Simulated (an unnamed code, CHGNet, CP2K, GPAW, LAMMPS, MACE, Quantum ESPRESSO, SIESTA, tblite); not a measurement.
**Glassy 63SiO2-14B2O3-11Na2O-11CaO (mol %) (111 atoms) in SIESTA**

How do the settings of SIESTA change the result for glassy 63SiO2-14B2O3-11Na2O-11CaO (mol %) (111 atoms)? A plane-wave run serves as the yardstick.

Program: SIESTA 5.4.2. Level of theory: the method is named at each step. Results are calculated unless marked as measured.

### 1. Set-up

The cell holds 111 atoms: 22 Si, 10 B, 8 Na, 4 Ca and 67 O. Its edges and angles: a = 11.245 Å, b = 11.245 Å, c = 11.245 Å, α = 90.0°, β = 90.0°, γ = 90.0°. 111 atoms (22 Si, 10 B, 8 Na, 4 Ca, 67 O) placed at random at 2.33 g/cm³, melted at 3000 K for 20 ps at fixed volume with the Buckingham and Coulomb pair potential of Guillot and Sator (Geochim. Cosmochim. Acta 71, 1249 (2007)) with the boron terms of Wang et al. (J. Non-Cryst. Solids 498, 294 (2018)). Quenched from 3000 K to 300 K at 30 K/ps and fixed volume, held 10 ps at zero pressure.

The yardstick, on the same geometry:

```
method                                           : Kohn-Sham DFT, PBE, PAW, plane waves (unnamed code); cutoff 420 eV, Γ point, fermi-dirac smearing of 0.05 eV; PAW set soft_2
r.m.s. force component                           : 1.143 eV/Å
longest force                                    : 6.146 eV/Å
pressure                                         : -1.458 GPa
gap (highest filled to lowest empty level) : 2.191 eV
SCF cycles                                       : 11
time                                             : 26 s on 8 threads of Arm Neoverse N1, shared host
CPU time                                         : 3.2 min
```

### 2. PBE, DZP, shift 0.01 Ry, mesh 500 Ry

Method: Kohn-Sham DFT, PBE, PseudoDojo 0.4.1 norm-conserving pseudopotentials (converted to PSML), numerical atomic orbitals (DZP), diagonalisation.

The .psml files are PseudoDojo norm-conserving potentials that we converted to this format, checked against plane waves on the same files for H, C, O, Si, Ge and Ca alone.

Input file input.fdf:

```
SystemLabel cell
NumberOfAtoms 111
NumberOfSpecies 5
%block ChemicalSpeciesLabel
  1 14 Si
  2 5 B
  3 11 Na
  4 20 Ca
  5 8 O
%endblock ChemicalSpeciesLabel
LatticeConstant 1.0 Ang
%block LatticeVectors
  11.24538 0.00000 0.00000
  0.00000 11.24538 0.00000
  0.00000 0.00000 11.24538
%endblock LatticeVectors
PAO.BasisSize DZP
PAO.EnergyShift 0.01 Ry
XC.Functional GGA
XC.Authors PBE
MeshCutoff 500 Ry
%block kgrid_Monkhorst_Pack
  1 0 0 0.0
  0 1 0 0.0
  0 0 1 0.0
%endblock kgrid_Monkhorst_Pack
SolutionMethod diagon
OccupationFunction FD
ElectronicTemperature 580 K
SCF.Mixer.Method Pulay
SCF.Mixer.Weight 0.15
SCF.Mixer.History 8
SCF.Mix Hamiltonian
MaxSCFIterations 300
SCF.DM.Tolerance 1e-04
SCF.H.Tolerance 1.0e-3 eV
WriteForces T
Write.HirshfeldPop T
Write.VoronoiPop T
Write.DM F
Write.H F
XML.Write F
AtomicCoordinatesFormat Fractional
%block AtomicCoordinatesAndAtomicSpecies
  0.10580 0.39661 0.74610 1
  0.54800 0.17660 0.11443 1
  0.86451 0.31643 0.33032 1
  0.28312 0.15957 0.01654 1
  0.82638 0.81461 0.91517 1
  0.70662 0.57079 0.60253 1
  0.48825 0.14596 0.38647 1
  0.84081 0.45137 0.09280 1
  0.12863 0.75659 0.25888 1
  0.40711 0.60148 0.98269 1
  0.64957 0.25713 0.74084 1
  0.07243 0.88747 0.84000 1
  0.51722 0.53520 0.39765 1
  0.25348 0.51678 0.34007 1
  0.03873 0.93760 0.43426 1
  0.49213 0.82475 0.39133 1
  0.78731 0.04953 0.02098 1
  0.42232 0.83930 0.13049 1
  0.89312 0.25690 0.88635 1
  0.23095 0.14803 0.49638 1
  0.15056 0.63720 0.87238 1
  0.25294 0.06391 0.75520 1
  0.20026 0.94572 0.07237 2
  0.08871 0.38017 0.47590 2
  0.97875 0.67962 0.07067 2
  0.67749 0.99006 0.44754 2
  0.63930 0.30577 0.47724 2
  0.60631 0.42933 0.17033 2
  0.61437 0.69818 0.83431 2
  0.30943 0.40490 0.11015 2
  0.85869 0.98363 0.59734 2
  0.86524 0.06373 0.27388 2
  0.73894 0.82206 0.16906 3
  0.37878 0.73130 0.71758 3
  0.41129 0.30417 0.86948 3
  0.00324 0.60564 0.57089 3
  0.10308 0.20018 0.24157 3
  0.20748 0.86145 0.58555 3
  0.41574 0.35713 0.62485 3
  0.86092 0.77722 0.36541 3
  0.71504 0.49512 0.86868 4
  0.53936 0.95717 0.65282 4
  0.89040 0.29423 0.61734 4
  0.52057 0.98148 0.91420 4
  0.26965 0.43710 0.22355 5
  0.41773 0.85395 0.27301 5
  0.41163 0.86059 0.50450 5
  0.13208 0.98643 0.75216 5
  0.66693 0.13138 0.04099 5
  0.87634 0.35505 0.99139 5
  0.36224 0.96999 0.76738 5
  0.13965 0.48215 0.42052 5
  0.95728 0.00476 0.33845 5
  0.57614 0.07723 0.47773 5
  0.62432 0.88668 0.39780 5
  0.34636 0.12783 0.41695 5
[... 51 atom lines left out ...]
  0.74401 0.97085 0.55632 5
  0.51955 0.67928 0.39149 5
  0.52972 0.62071 0.90521 5
  0.93475 0.85294 0.81914 5
%endblock AtomicCoordinatesAndAtomicSpecies
```

Started as:

```sh
> OMP_NUM_THREADS=1 mpirun -np 4 siesta < input.fdf > output.txt
```

What it wrote:

```text
Version         : 5.4.2
reinit: System Name:
reinit: System Label: cell
initatom: Reading input for the pseudopotentials and atomic orbitals ----------
Species number:   1 Atomic number:   14 Label: Si
Species number:   2 Atomic number:    5 Label: B
Species number:   3 Atomic number:   11 Label: Na
Species number:   4 Atomic number:   20 Label: Ca
Species number:   5 Atomic number:    8 Label: O
Ground state valence configuration (from tables):   3s02  3p02  3d00  4f00
Ground state valence configuration (from tables):   2s02  2p01  3d00  4f00
Ground state valence configuration (from tables):   3s01  3p00  3d00  4f00
Ground state valence configuration (from tables):   4s02  4p00  3d00  4f00
Ground state valence configuration (from tables):   2s02  2p04  3d00  4f00
---- Processing specs for species: Si
GGA--PBE XC_GGA_X_PBE--XC_GGA_C_PBE pb
---- Processing specs for species: B
GGA--PBE XC_GGA_X_PBE--XC_GGA_C_PBE pb
---- Processing specs for species: Na
GGA--PBE XC_GGA_X_PBE--XC_GGA_C_PBE pb
Semicore shell(s) with  8 electrons included in the valence for Na
---- Processing specs for species: Ca
GGA--PBE XC_GGA_X_PBE--XC_GGA_C_PBE pb
Semicore shell(s) with  8 electrons included in the valence for Ca
---- Processing specs for species: O
GGA--PBE XC_GGA_X_PBE--XC_GGA_C_PBE pb
Semicore shell(s): 2s 2p
Fallback to non-perturbative polarization scheme for Na
Please see the manual if this is not desired in principle
Semicore shell(s): 3s 3p
Fallback to non-perturbative polarization scheme for Ca
Please see the manual if this is not desired in principle
Si pseudopotential only contains V_ls up to l=2 -- lmxkb reset.
B pseudopotential only contains V_ls up to l=1 -- lmxkb reset.
Na pseudopotential only contains V_ls up to l=1 -- lmxkb reset.
O pseudopotential only contains V_ls up to l=2 -- lmxkb reset.
Using PAO.SplitTailNorm
%block ChemicalSpeciesLabel
    1   14 Si                      # Species index, atomic number, species label
[... lines left out ...]
Total number of electrons:   632.000000
[... lines left out ...]
outcell: Cell angles (23,13,12) (deg):     90.0000     90.0000     90.0000
outcell: Cell volume (Ang**3)        :   1422.0747
Gamma-point calculation with multiply-connected orbital pairs
Gamma-point calculation with multiply-connected orbital pairs
Folding of H and S implicitly performed
Folding of H and S implicitly performed
new_DM -- step:     1
Initializing Density Matrix...
Attempting to read DM from file... Failed...
DM filled with atomic data:
InitMesh: MESH = 160 x 160 x 160 = 4096000
InitMesh: Mesh cutoff (required, used) =   500.000   559.492 Ry
stepf: Fermi-Dirac step function
        iscf     Eharris(eV)        E_KS(eV)     FreeEng(eV)     dDmax    Ef(eV) dHmax(eV)
   scf:    1   -47474.388287   -47654.284070   -47654.284070  1.732036 -5.887943 14.062652
   scf:    2   -47733.891670   -47697.249485   -47697.249485  0.110927 -4.894130  8.518692
   scf:    3   -47730.869142   -47724.073121   -47724.073121  0.175644 -3.945203  1.723376
[...]
scf:   11   -47724.883170   -47724.883168   -47724.883168  0.000136 -3.932695  0.002847
   scf:   12   -47724.883170   -47724.883169   -47724.883169  0.000091 -3.932232  0.000537
SCF Convergence by DM+H criterion
max |DM_out - DM_in|         :     0.0000911631
max |H_out - H_in|      (eV) :     0.0005367033
SCF cycle converged after 12 iterations
Using DM_out to compute the final energy and forces
siesta: E_KS(eV) =           -47724.8832
siesta: E_KS - E_eggbox =    -47724.8832
siesta: Atomic forces (eV/Ang):
     1    4.391207    0.871921    0.472961
     2    0.046332   -0.337441    1.421463
     3    0.005172   -0.416437    1.018130
[...]
110   -0.328981   -1.431004    0.605422
   111   -1.694086   -0.209631   -0.328659
----------------------------------------
   Tot    0.021737    0.025548    0.031933
----------------------------------------
   Max    6.788510
   Res    1.232918    sqrt( Sum f_i^2 / 3N )
----------------------------------------
   Max    6.788510    constrained
Stress tensor Voigt[x,y,z,yz,xz,xy] (kbar):        3.58      -13.74      -13.69        1.29      -11.33       12.40
(Free)E + p*V (eV/cell)   -47717.8236
Target enthalpy (eV/cell)   -47724.8832
siesta: Program's energy decomposition (eV):
siesta: Ebs     =    -10945.281408
siesta: Eions   =     68304.698849
siesta: Ena     =      9613.177817
siesta: Ekin    =     29705.357068
siesta: Enl     =     -7484.823011
siesta: DEna    =         9.614829
siesta: DUscf   =        41.169124
siesta: Ex      =    -10549.077241
siesta: Ec      =      -755.602908
siesta: Exc     =    -11304.680148
siesta: Eharris =    -47724.883170
siesta: Etot    =    -47724.883169
siesta: FreeEng =    -47724.883169
siesta: Final energy (eV):
siesta:  Band Struct. =  -10945.281408
siesta:       Kinetic =   29705.357068
siesta:       Hartree =   17393.232941
siesta:         Exch. =  -10549.077241
siesta:         Corr. =    -755.602908
siesta:   Exch.-corr. =  -11304.680148
siesta:  Ion-electron =  -62687.969547
siesta:       Ion-ion =  -20830.823483
siesta:         Total =  -47724.883169
siesta:         Fermi =      -3.932232
siesta: Stress tensor (static) (eV/Ang**3):
siesta:     0.002232    0.007741   -0.007069
siesta:     0.007741   -0.008578    0.000802
siesta:    -0.007069    0.000803   -0.008547
siesta: Cell volume =       1422.074689 Ang**3
siesta: Pressure (static):
siesta:                Solid            Molecule  Units
siesta:           0.00005407         -0.00002845  Ry/Bohr**3
siesta:           0.00496428         -0.00261261  eV/Ang**3
siesta:           7.95365585         -4.18587000  kBar
    Orbital volume contribution        =          50.491659 eV
    (Free)E + p_basis*V_orbitals       =      -47674.391510 eV
    (Free)Eharris+ p_basis*V_orbitals  =      -47674.391511 eV
Hirshfeld Atomic Populations:
Atom #   charge [q] valence [e]  Species
     1     0.359647    3.640353  Si
     2     0.476442    3.523558  Si
     3     0.422705    3.577295  Si
[...]
23     0.165194    2.834806  B
    24     0.186937    2.813063  B
    25     0.169436    2.830564  B
[...]
33     0.301353    8.698647  Na
    34     0.345335    8.654665  Na
    35     0.201803    8.798197  Na
[...]
41     0.430687    9.569313  Ca
    42     0.463561    9.536439  Ca
    43     0.401362    9.598638  Ca
[...]
45    -0.173274    6.173274  O
    46    -0.215480    6.215480  O
    47    -0.377142    6.377142  O
[...]
--------------------
 Total     0.000006
Voronoi Atomic Populations:
Atom #   charge [q] valence [e]  Species
[...]
21     0.500447    3.499553  Si
    22     0.488322    3.511678  Si
[...]
31     0.248650    2.751350  B
    32     0.237962    2.762038  B
[...]
39     0.296868    8.703132  Na
    40     0.318516    8.681484  Na
[...]
43     0.346529    9.653471  Ca
    44     0.343748    9.656252  Ca
[...]
110    -0.230311    6.230311  O
   111    -0.230153    6.230153  O
--------------------
 Total     0.000005
```

Banners, paths, timers and routine set-up lines are dropped from the logs unmarked, and long logs keep their key lines alone; longer cuts are marked.

Compared with the plane-wave run:

* r.m.s. force component: 1.233 eV/Å
* r.m.s. difference of force components: 204.3 meV/Å
* longest difference of force vectors: 778.9 meV/Å
* force difference over r.m.s. force: 17.87 %
* slope of forces against the reference's: 1.065
* correlation of force components: 0.988
* gap (highest filled to lowest empty level): 1.885 eV
* gap difference: -0.3059 eV
* pressure: 0.7954 GPa
* pressure difference: 2.253 GPa

Length of the force difference by element (eV/Å):

| element | atoms | mean | most |
| --- | --- | --- | --- |
| B | 10 | 0.24 | 0.49 |
| Ca | 4 | 0.66 | 0.78 |
| Na | 8 | 0.1 | 0.21 |
| O | 67 | 0.35 | 0.60 |
| Si | 22 | 0.28 | 0.68 |

Levels nearest the highest filled one (eV from it): -1.54, -1.42, -1.39, -1.22, -1.15, -1.10, -0.84, -0.65, -0.35, -0.25, -0.19, 0.00, 1.88, 2.72, 3.04, 3.35, 3.48, 3.52, 3.75, 3.77, 3.98, 4.12, 4.19, 4.31.

The surroundings of Si16, picked at random, nearest first, numbered as they follow in the input and with coordinates relative to it.

| atom | x | y | z | distance (Å) | Hirshfeld charge (e) | Fx | Fy | Fz (eV/Å) |
| --- | --- | --- | --- | --- | --- | --- | --- | --- |
| Si16 | 0.00 | 0.00 | 0.00 | 0.00 | 0.35 | -0.03 | -0.89 | 1.33 |
| O46 | -0.84 | 0.33 | -1.33 | 1.61 | -0.22 | -1.40 | 0.21 | 0.10 |
| O47 | -0.91 | 0.40 | 1.27 | 1.61 | -0.38 | -0.60 | -0.12 | 1.68 |
| O55 | 1.49 | 0.70 | 0.07 | 1.64 | -0.19 | 0.00 | -1.44 | -0.45 |
| O109 | 0.31 | -1.64 | 0.00 | 1.66 | -0.23 | 0.15 | 0.06 | -0.59 |
| B26 | 2.08 | 1.86 | 0.63 | 2.86 | 0.16 | 2.39 | 1.97 | -2.81 |
| Si18 | -0.79 | 0.16 | -2.93 | 3.04 | 0.34 | 0.96 | 0.45 | -1.31 |
| O54 | 0.94 | 2.84 | 0.97 | 3.15 | -0.20 | -0.29 | -0.72 | 0.24 |
| Si13 | 0.28 | -3.26 | 0.07 | 3.27 | 0.43 | 1.99 | 2.34 | 0.74 |
| Ca42 | 0.53 | 1.49 | 2.94 | 3.34 | 0.46 | 0.48 | -0.08 | -1.29 |

Forces lie 18 % from the reference's.

### 3. PBE, SZ, shift 0.01 Ry, mesh 500 Ry

Method: Kohn-Sham DFT, PBE, PseudoDojo 0.4.1 norm-conserving pseudopotentials (converted to PSML), numerical atomic orbitals (SZ), diagonalisation.

input.fdf, as its differences from that of step 2:

```diff
@@ -16,3 +16,3 @@
 %endblock LatticeVectors
-PAO.BasisSize DZP
+PAO.BasisSize SZ
 PAO.EnergyShift 0.01 Ry
```

Started as:

```sh
> OMP_NUM_THREADS=1 siesta < input.fdf > output.txt
```

What it wrote:

```text
Version         : 5.4.2
reinit: System Name:
reinit: System Label: cell
initatom: Reading input for the pseudopotentials and atomic orbitals ----------
Species number:   1 Atomic number:   14 Label: Si
Species number:   2 Atomic number:    5 Label: B
Species number:   3 Atomic number:   11 Label: Na
Species number:   4 Atomic number:   20 Label: Ca
Species number:   5 Atomic number:    8 Label: O
Ground state valence configuration (from tables):   3s02  3p02  3d00  4f00
Ground state valence configuration (from tables):   2s02  2p01  3d00  4f00
[... lines left out ...]
SCF Convergence by DM+H criterion
[... lines left out ...]
SCF cycle converged after 15 iterations
[... lines left out ...]
   Max    7.106870
[... lines left out ...]
   Max    7.106870    constrained
Stress tensor Voigt[x,y,z,yz,xz,xy] (kbar):     -153.64     -159.53     -175.64       -2.92      -12.47        1.06
[... lines left out ...]
siesta: FreeEng =    -47528.424293
[... lines left out ...]
siesta:         Fermi =      -2.547540
[... lines left out ...]
siesta:         162.93705467        149.59827209  kBar
[... lines left out ...]
    (Free)Eharris+ p_basis*V_orbitals  =      -47504.116628 eV
Hirshfeld Atomic Populations:
Atom #   charge [q] valence [e]  Species
     1     0.536871    3.463129  Si
     2     0.636992    3.363008  Si
     3     0.604806    3.395194  Si
[...]
23     0.211427    2.788573  B
    24     0.234440    2.765560  B
    25     0.212585    2.787415  B
[...]
33     0.331889    8.668111  Na
    34     0.360850    8.639150  Na
    35     0.243338    8.756662  Na
[...]
41     0.569027    9.430973  Ca
    42     0.640143    9.359857  Ca
    43     0.550195    9.449805  Ca
[...]
45    -0.234048    6.234048  O
    46    -0.300459    6.300459  O
    47    -0.437775    6.437775  O
[...]
--------------------
 Total    -0.000004
Voronoi Atomic Populations:
Atom #   charge [q] valence [e]  Species
[...]
21     0.625027    3.374973  Si
    22     0.597823    3.402177  Si
[...]
31     0.259345    2.740655  B
    32     0.323293    2.676707  B
[...]
39     0.309541    8.690459  Na
    40     0.336006    8.663994  Na
[...]
43     0.389084    9.610916  Ca
    44     0.389886    9.610114  Ca
[...]
110    -0.289765    6.289765  O
   111    -0.300334    6.300334  O
--------------------
 Total    -0.000005
```

Numbers from this run, and their distance from the reference:

- r.m.s. force component: 1.626 eV/Å
- r.m.s. difference of force components: 950.8 meV/Å
- longest difference of force vectors: 4110 meV/Å
- force difference over r.m.s. force: 83.15 %
- slope of forces against the reference's: 1.165
- correlation of force components: 0.8193
- gap (highest filled to lowest empty level): 1.013 eV
- gap difference: -1.178 eV
- pressure: 16.29 GPa
- pressure difference: 17.75 GPa

This is a coarse setting, run to see what it loses.

Against the first run (18 %), the force difference from the reference is 83 %, with 456 basis functions against 1395: the smaller basis costs accuracy.

(Part 1 of 2 ends here.)

[Also dropped from logs without a mark: logging warnings of Python, and SIESTA's first energy breakdown and zero terms.]

[Logs are printed without paths, hosts, clocks, repeated set-up lines and the standing remarks that a program may print on its own settings, such as how far it seeks lower states.]

[Hosts, paths, dates, database ids (printed as entryN), source tags and the programs' standing remarks are cut or masked in the printed files.]

[This study's Quantum ESPRESSO runs used version 7.5.]
